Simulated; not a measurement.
# Charge state −1 of C_P in AlP (F-43m)

Wanted: the geometry of C_P at charge −1 in AlP (F-43m), and the states that it brings. We take a cell of 64 host atoms with 1 P taken out and 1 C put in.

Calculated with an electronic-structure code; plane-wave PAW DFT, PBE; relaxation and single points of a defect supercell at fixed charge in a uniform background.

### Step 1. The structure

The cell holds 64 atoms: 32 Al, 31 P and 1 C. Its edges and angles: a = 11.014 Å, b = 11.014 Å, c = 11.014 Å, α = 90.0°, β = 90.0°, γ = 90.0°. It derives from AlP (space group F-43m). Nearest the centre at fractional (0.375, 0.375, 0.375): C8 at 0.00 Å, Al57 at 2.38 Å, Al19 at 2.38 Å, Al34 at 2.38 Å, Al12 at 2.38 Å, P15 at 3.89 Å, P37 at 3.89 Å, P46 at 3.89 Å. The cell carries charge −1.

As a file:

```xyz
64
Lattice="11.0145 0.0000 0.0000 0.0000 0.0000 -11.0145 0.0000 11.0145 0.0000" Properties=species:S:1:pos:R:3 pbc="T T T"
Al    0.0000    0.0000    0.0000
Al    0.0000    2.7536   -2.7536
Al    2.7536    2.7536    0.0000
Al    2.7536    0.0000   -2.7536
P     1.3768    4.1304   -1.3768
P     1.3768    1.3768   -4.1304
P     4.1304    1.3768   -1.3768
C     4.1304    4.1304   -4.1304
Al    0.0000    5.5072    0.0000
Al    0.0000    8.2608   -2.7536
Al    2.7536    8.2608    0.0000
Al    2.7536    5.5072   -2.7536
P     1.3768    9.6376   -1.3768
P     1.3768    6.8840   -4.1304
P     4.1304    6.8840   -1.3768
P     4.1304    9.6376   -4.1304
Al    0.0000    0.0000   -5.5072
Al    0.0000    2.7536   -8.2608
Al    2.7536    2.7536   -5.5072
Al    2.7536    0.0000   -8.2608
P     1.3768    4.1304   -6.8840
P     1.3768    1.3768   -9.6376
P     4.1304    1.3768   -6.8840
P     4.1304    4.1304   -9.6376
Al    0.0000    5.5072   -5.5072
Al    0.0000    8.2608   -8.2608
Al    2.7536    8.2608   -5.5072
Al    2.7536    5.5072   -8.2608
P     1.3768    9.6376   -6.8840
P     1.3768    6.8840   -9.6376
P     4.1304    6.8840   -6.8840
P     4.1304    9.6376   -9.6376
Al    5.5072    0.0000    0.0000
Al    5.5072    2.7536   -2.7536
Al    8.2608    2.7536    0.0000
Al    8.2608    0.0000   -2.7536
P     6.8840    4.1304   -1.3768
P     6.8840    1.3768   -4.1304
P     9.6376    1.3768   -1.3768
P     9.6376    4.1304   -4.1304
Al    5.5072    5.5072    0.0000
Al    5.5072    8.2608   -2.7536
Al    8.2608    8.2608    0.0000
Al    8.2608    5.5072   -2.7536
P     6.8840    9.6376   -1.3768
P     6.8840    6.8840   -4.1304
P     9.6376    6.8840   -1.3768
P     9.6376    9.6376   -4.1304
Al    5.5072    0.0000   -5.5072
Al    5.5072    2.7536   -8.2608
Al    8.2608    2.7536   -5.5072
Al    8.2608    0.0000   -8.2608
P     6.8840    4.1304   -6.8840
P     6.8840    1.3768   -9.6376
P     9.6376    1.3768   -6.8840
P     9.6376    4.1304   -9.6376
Al    5.5072    5.5072   -5.5072
Al    5.5072    8.2608   -8.2608
Al    8.2608    8.2608   -5.5072
Al    8.2608    5.5072   -8.2608
P     6.8840    9.6376   -6.8840
P     6.8840    6.8840   -9.6376
P     9.6376    6.8840   -6.8840
P     9.6376    9.6376   -9.6376
```

Known beforehand: the electronic dielectric constant, 8.12, and the static one, 10.38, computed on the host (DFPT, PBE).

The cell's shortest repeat is 11.0 Å.

### Step 2. Relaxation, PBE

Random displacements of about 0.05 Å break the site symmetry at the start, so that the relaxation can reach a distorted minimum if there is one. Forces are taken at the zone centre alone. The cell holds 1 electron more than the neutral one, with a uniform background that keeps it neutral on the whole.

File qm1.relax_smeared/input.yaml:

```yaml
crystal:
  lattice:
    - [5.50722538, 0.0, 0.0]
    - [0.0, 0.0, -5.50722538]
    - [0.0, 5.50722538, 0.0]
  atoms:
    - { symbol: Al, position: [0.0, 0.0, 0.0] }
    - { symbol: Al, position: [0.0, 0.5, 0.5] }
    - { symbol: Al, position: [0.5, 0.0, 0.5] }
    - { symbol: Al, position: [0.5, 0.5, 0.0] }
    - { symbol: P, position: [0.25, 0.25, 0.75] }
    - { symbol: P, position: [0.25, 0.75, 0.25] }
    - { symbol: P, position: [0.75, 0.25, 0.25] }
    - { symbol: P, position: [0.75, 0.75, 0.75] }
  supercell: [2, 2, 2]
  defects: [{ substitution: { at: 7, symbol: C } }]
total_charge: -1
basis:
  ecutwfc: 420
  xc_grid: 2
hamiltonian:
  xc: pbe
kpoints:
  mp_grid: { grid: [1, 1, 1] }
scf:
  occupations: { method: fermi_dirac, width: 0.01 }
  max_iter: 60
output:
  forces: true
  charged_corrections: { epsilon: 8.12, static_epsilon: 10.38 }
relax:
  f_tol: 0.01
  max_steps: 80
  random_displacement: { amplitude: 0.05, seed: 7 }
checkpoint:
  write: "../qm1.relax_smeared.run"
  compress: false
  write_wavefunctions: true
  write_every: 100000
```

Launch:

```console
dft run input.yaml --threads 4 --pin off --max-ram 7536MiB --backend cpu --events-out ev --progress --plain --runs-dir out
```

Numbers of over 12 decimals in the logs are rounded to 6 here.

Log:

```text
[... repeated set-up lines and file paths are left out, and long positions are rounded to six places ...]
Engine: dft, x86_64-unknown-linux-gnu
Pseudopotentials: kind: paw
Pseudopotential: Al, paw, valence charge 3, recommended cutoff 420 eV (normal), Al.paw
Pseudopotential: P, paw, valence charge 5, recommended cutoff 420 eV (normal), P.paw
Pseudopotential: C, paw, valence charge 4, recommended cutoff 420 eV (normal), C.paw
Functional definition: PBE
  parameter kappa = 0.804
  parameter beta = 0.066725
  exchange = pbe_x(kappa = kappa, mu = beta*pi^2/3)
  correlation = pbe_c(beta = beta)
Crystal: 64 atoms, lattice volume = 1336.253 Å³
Basis set: ecut = 420 eV, 26001 PW (Γ), exchange–correlation on 150×150×150 points (8 copies of the dense FFT grid, shifted against one another)
Bands: 192, of which v1, the nominal top of the filled ones, is band 128 counted from 1 (127 counted from 0)
Symmetry: 1 space group operations
k-points: 1
Non-local potential: Al, projectors of the file, l = 0: 2, l = 1: 2, l = 2: 1
Non-local potential: P, projectors of the file, l = 0: 2, l = 1: 2, l = 2: 2
Non-local potential: C, projectors of the file, l = 0: 2, l = 1: 2, l = 2: 1
PAW form: soft (Blöchl's): semilocal exchange-correlation on the pseudo side does not see the compensation charge
PAW one-centre angular grid: Al, 110 points (default); XC on 64 Gauss nodes
PAW one-centre angular grid: P, 110 points (default); XC on 64 Gauss nodes
PAW one-centre angular grid: C, 110 points (default); XC on 64 Gauss nodes
Initial density: superposition of atomic densities (neutral atoms scaled as one to the charged cell's electrons: chi_scale 0, normalization atom), corrected by the library's trained network
Initial wavefunctions: pseudopotential atomic-orbital guess
Functional: x = pbe(κ = 0.804, μ = 0.219515), c = pbe(β = 0.066725)
SCF iter   1: F=—  HF=-40903.484026 eV  |F-HF|=—  |Δ(HF+E_count)|=         —  Δρ=2.14e-3  dr2=3.14e-1  ethr=1.77e-3  ⟨swp⟩=8.0  Hψ=1044  notcnv=0  defer=43
preconditioner: auto → Resta (q_TF=auto, 2.071 Å⁻¹)  ε∞=4.8  [insulator: Δε(μ)=1.111 eV  Ē_g=8.390 eV  σ=0.010 eV  W_gap=1.00  n_scr=202 (ndim 8)  ℏωp=16.3 eV  f_vac=0.000  D(μ)=0.00/eV (n_scr^D=0)  ε∞_Penn≈4.8]
SCF iter   2: F=—  HF=-40903.439631 eV  |F-HF|=—  |Δ(HF+E_count)|=   4.44e-2  Δρ=1.56e-3  dr2=4.40e-2  ethr=1.23e-4  ⟨swp⟩=2.0  Hψ=321  notcnv=0  defer=58
SCF iter   3: F=—  HF=-40903.431338 eV  |F-HF|=—  |Δ(HF+E_count)|=   8.29e-3  Δρ=5.37e-4  dr2=1.53e-2  ethr=1.72e-5  ⟨swp⟩=3.0  Hψ=246  notcnv=0  defer=58
SCF iter   4: F=—  HF=-40903.427771 eV  |F-HF|=—  |Δ(HF+E_count)|=   3.57e-3  Δρ=1.96e-4  dr2=9.91e-4  ethr=5.97e-6  ⟨swp⟩=2.0  Hψ=237  notcnv=0  defer=58
SCF iter   5: F=—  HF=-40903.427142 eV  |F-HF|=—  |Δ(HF+E_count)|=   6.28e-4  Δρ=5.22e-5  dr2=5.90e-5  ethr=3.87e-7  ⟨swp⟩=3.0  Hψ=291  notcnv=0  defer=58
SCF iter   6: F=—  HF=-40903.427174 eV  |F-HF|=—  |Δ(HF+E_count)|=   3.15e-5  Δρ=1.17e-5  dr2=3.36e-6  ethr=2.30e-8  ⟨swp⟩=3.0  Hψ=244  notcnv=0  defer=58
SCF iter   7: F=-40903.427176 eV  HF=-40903.427176 eV  |F-HF|=1.87e-8  |Δ(HF+E_count)|=   2.14e-6  Δρ=2.93e-6  dr2=2.52e-7  ethr=9.77e-10  ⟨swp⟩=4.0  Hψ=525  notcnv=0
SCF 1 converged in 7 iterations: F = -40903.427176 eV  dr2 = 2.52e-7
  greatest PAW one-centre occupation: 0.777 electrons in one spin orbital (limit 2), on the P atom at site 37 (counted from 0), in its partial waves of l = 0
relax step   1: F+E_penalty+E_count = -40903.42717612 eV  Δ(F+E_penalty+E_count) = +0.000e0 eV  max|allowed force component| = 2.314e0 eV/Å  Δτ_max = 0.0000 Å  (7 SCF iters, dr2 threshold 2.50e-6 eV, accepted)
[... the SCF cycles and remarks between the steps are left out from here to the last step ...]
relax step   2: F+E_penalty+E_count = -40905.90572955 eV  Δ(F+E_penalty+E_count) = -2.479e0 eV  max|allowed force component| = 1.203e0 eV/Å  Δτ_max = 0.1990 Å  (5 SCF iters, dr2 threshold 1.00e-4 eV, accepted)
relax step   3: F+E_penalty+E_count = -40906.70666648 eV  Δ(F+E_penalty+E_count) = -8.009e-1 eV  max|allowed force component| = 2.928e-1 eV/Å  Δτ_max = 0.1971 Å  (6 SCF iters, dr2 threshold 9.05e-5 eV, accepted)
relax step   4: F+E_penalty+E_count = -40906.73977642 eV  Δ(F+E_penalty+E_count) = -3.311e-2 eV  max|allowed force component| = 3.824e-2 eV/Å  Δτ_max = 0.0322 Å  (5 SCF iters, dr2 threshold 5.36e-6 eV, accepted)
SCF iter   1: F=—  HF=-40906.742489 eV  |F-HF|=—  |Δ(HF+E_count)|=         —  Δρ=2.98e-4  dr2=1.32e-3  ethr=9.27e-6  ⟨swp⟩=6.0  Hψ=547  notcnv=0  defer=57
SCF iter   2: F=—  HF=-40906.742307 eV  |F-HF|=—  |Δ(HF+E_count)|=   1.82e-4  Δρ=1.65e-4  dr2=3.26e-4  ethr=5.15e-7  ⟨swp⟩=3.0  Hψ=292  notcnv=0  defer=57
SCF iter   3: F=—  HF=-40906.742300 eV  |F-HF|=—  |Δ(HF+E_count)|=   7.19e-6  Δρ=2.86e-5  dr2=1.16e-5  ethr=1.27e-7  ⟨swp⟩=3.0  Hψ=286  notcnv=0  defer=57
SCF iter   4: F=—  HF=-40906.742145 eV  |F-HF|=—  |Δ(HF+E_count)|=   1.54e-4  Δρ=1.12e-5  dr2=2.42e-6  ethr=4.52e-9  ⟨swp⟩=2.0  Hψ=263  notcnv=0  defer=57
SCF iter   5: F=—  HF=-40906.742145 eV  |F-HF|=—  |Δ(HF+E_count)|=   1.11e-7  Δρ=4.18e-6  dr2=3.25e-7  ethr=9.47e-10  ⟨swp⟩=3.0  Hψ=283  notcnv=0  defer=57
SCF iter   6: F=-40906.742145 eV  HF=-40906.742145 eV  |F-HF|=1.28e-8  |Δ(HF+E_count)|=   4.32e-8  Δρ=9.57e-7  dr2=1.80e-8  ethr=3.91e-11  ⟨swp⟩=5.0  Hψ=635  notcnv=0
SCF 5 converged in 6 iterations: F = -40906.742145 eV  dr2 = 1.80e-8
relax step   5: F+E_penalty+E_count = -40906.74214524 eV  Δ(F+E_penalty+E_count) = -2.369e-3 eV  max|allowed force component| = 1.895e-3 eV/Å  Δτ_max = 0.0069 Å  (6 SCF iters, accepted)
NSCF: frozen V_eff on 1 k-points
the band table was solved once a step of the walk had ended and its energy, with any forces and stress, was formed, with the checks that follow a solve (1178 applications of the Hamiltonian). They found nothing against the state; [...]
SCF converged after 6 iterations
Free energy (F): -40906.742145 eV
Harris-Foulkes:  -40906.742145 eV  (|F-HF|=1.28e-8)
Internal energy: -40906.742145 eV  (E = F + TS)
E sigma→0 (E₀):  -40906.742145 eV
Fermi energy:    5.565181 eV
--- Per-component energies (eV) ---
  E_band       = 108.835907
  E_kinetic    = 3008.405108
  E_local      = -2779.147778  (includes V_loc(G=0)·N_el)
  E_nonlocal   = 1410.393294
  E_hartree    = 852.838544
  E_xc         = -3233.069929
  E_vxc        = -2877.196096  (∫ρ·V_xc dr)
  E_paw        = -32707.253858  (= ΣΔE_a)
  E_vpaw       = -359.296360  (= ΣTr[D̂ρ^β])
  E_aug_tail   = 0.000030  (compensation charges beyond the density's cutoff)
  E_ewald      = -7458.907557
  E_smearing   = -0.000000  (= −TS)
  E_closure    = 0.000000  (closes the sum)
  E_deformation_potential = -11.710029  (in the stress; not in F)
  Σ components = -40906.742145   (vs F -40906.742145, Δ=0.00e0)
--- Forces (eV/Å), atoms counted from 1 ---
  atom   1  Al    -0.00002660     0.00000320    -0.00075414
  atom   2  Al    -0.00035394     0.00023498     0.00085318
  [... 5 atoms left out ...]
  atom   8  C      0.00003319     0.00033763     0.00049275
  [... 3 atoms left out ...]
  atom  12  Al    -0.00061324     0.00076944     0.00134634
  [... 2 atoms left out ...]
  atom  15  P     -0.00068848     0.00044820     0.00029319
  [... 3 atoms left out ...]
  atom  19  Al    -0.00017628     0.00038927    -0.00038804
  [... 1 atom left out ...]
  atom  21  P     -0.00053961    -0.00057960    -0.00076191
  [... 1 atom left out ...]
  atom  23  P     -0.00132161    -0.00138040    -0.00026393
  [... 10 atoms left out ...]
  atom  34  Al     0.00056798     0.00084688     0.00059290
  [... 2 atoms left out ...]
  atom  37  P      0.00101370    -0.00033868     0.00031775
  [... 8 atoms left out ...]
  atom  46  P      0.00044072     0.00083301    -0.00189543
  [... 10 atoms left out ...]
  atom  57  Al    -0.00051439     0.00035766    -0.00072734
  [... 7 atoms left out ...]
  max |Σ_I F_I| component: 1.23e-5 eV/Å
--- Charged-cell corrections in eV (Makov–Payne, q = -1.000 e, ε = 10.380) ---
  F (periodic)     = -40906.742145  (uncorrected; the corrections below are reported, never added to it)
  E_corr1          = +0.178676  (monopole, q²α_M/2εL)
  F Makov-Payne    = -40906.563469  (F + E_corr1; no measured alignment; for a localised charge, not one spread in a band: unchecked)
  no potential alignment in this run, which stands beside a crystal: run the host's input off dft write-host-input, and read the two finished runs by dft place-levels (neither reads a slab, a wire or a sheet, whose cell leaves a vacuum)
--- Band table (eV) ---
  k-point 0: bands = ["-6.5581", "-5.7329", "-5.6996", "-5.6995", [... 184 left out ...] "10.7073", "10.7074", "10.7730", "10.7732"]
--- Relaxed structure (5 steps of the walk, 5 accepted, 0 SCFs on fresh bases) ---
  F+E_penalty+E_count = -40906.74214524 eV   max|allowed force component| = 1.895e-3 eV/Å
  atoms:
    - { symbol: Al, position: [0.000597, 0.000292, -0.000262] }
    - { symbol: Al, position: [0.002347, 0.250269, 0.249687] }
    [... 5 atoms left out ...]
    - { symbol: C, position: [0.375393, 0.375083, 0.374490] }
    [... 3 atoms left out ...]
    - { symbol: Al, position: [0.269338, 0.269031, 0.480567] }
    [... 2 atoms left out ...]
    - { symbol: P, position: [0.373996, 0.129992, 0.619615] }
    [... 3 atoms left out ...]
    - { symbol: Al, position: [0.269330, 0.481152, 0.268434] }
    [... 1 atom left out ...]
    - { symbol: P, position: [0.130284, 0.620164, 0.373104] }
    [... 1 atom left out ...]
    - { symbol: P, position: [0.374021, 0.620189, 0.129444] }
    [... 10 atoms left out ...]
    - { symbol: Al, position: [0.481432, 0.269010, 0.268412] }
    [... 2 atoms left out ...]
    - { symbol: P, position: [0.620454, 0.129977, 0.373098] }
    [... 8 atoms left out ...]
    - { symbol: P, position: [0.620480, 0.376450, 0.619602] }
    [... 10 atoms left out ...]
    - { symbol: Al, position: [0.481467, 0.481123, 0.480565] }
    [... 7 atoms left out ...]
```

Elapsed: 16 s, on 4 threads of Intel Xeon Platinum 8559C (Emerald Rapids), shared host; peak memory 1.2 GiB; 55 s of CPU time.

Step by step:

```tsv
step	energy less that of the first step (eV)	largest force component (eV/Å)
1	0.0000	2.3143
2	-2.4786	1.2031
3	-3.2795	0.2928
4	-3.3126	0.0382
5	-3.3150	0.0019
```

The atoms that moved most (Å, from the sites as typed, ahead of the random displacement, the mean shift of all atoms taken out):

```tsv
atom	dx	dy	dz	length
Al12	0.209	-0.209	-0.209	0.362
Al57	-0.208	-0.209	0.209	0.361
Al19	0.209	0.208	0.208	0.361
Al34	-0.209	0.208	-0.209	0.361
P31	0.015	-0.054	0.054	0.078
P5	0.054	0.015	-0.054	0.078
P37	-0.054	-0.016	-0.054	0.078
P14	0.054	-0.054	0.015	0.078
```

The largest force component ends at 0.0019 eV/Å, within the tolerance of 0.01 eV/Å. The energy fell by 3.31 eV, counted from the randomly displaced start.

Neighbours of C8 at the end:

```tsv
atom	distance (Å)
Al12	2.023
Al19	2.023
Al57	2.023
Al34	2.023
P31	3.818
P23	3.818
P38	3.818
P6	3.818
P37	3.818
P5	3.818
P53	3.818
P21	3.818
P7	3.818
P14	3.818
P46	3.818
P15	3.818
```

(Part 1 of 2 ends here.)

[Logs are printed without paths, hosts, clocks, repeated set-up lines and the standing remarks that a program may print on its own settings, such as how far it seeks lower states.]

[Hosts, paths, dates, database ids (printed as entryN), source tags and the programs' standing remarks are cut or masked in the printed files.]

[A defect's name tells the site on which it was built; relaxed atoms can leave that site.]

[For some hosts the program warned that the k-mesh of the response run may be too coarse for force constants and the static dielectric constant; such warnings are not shown here.]
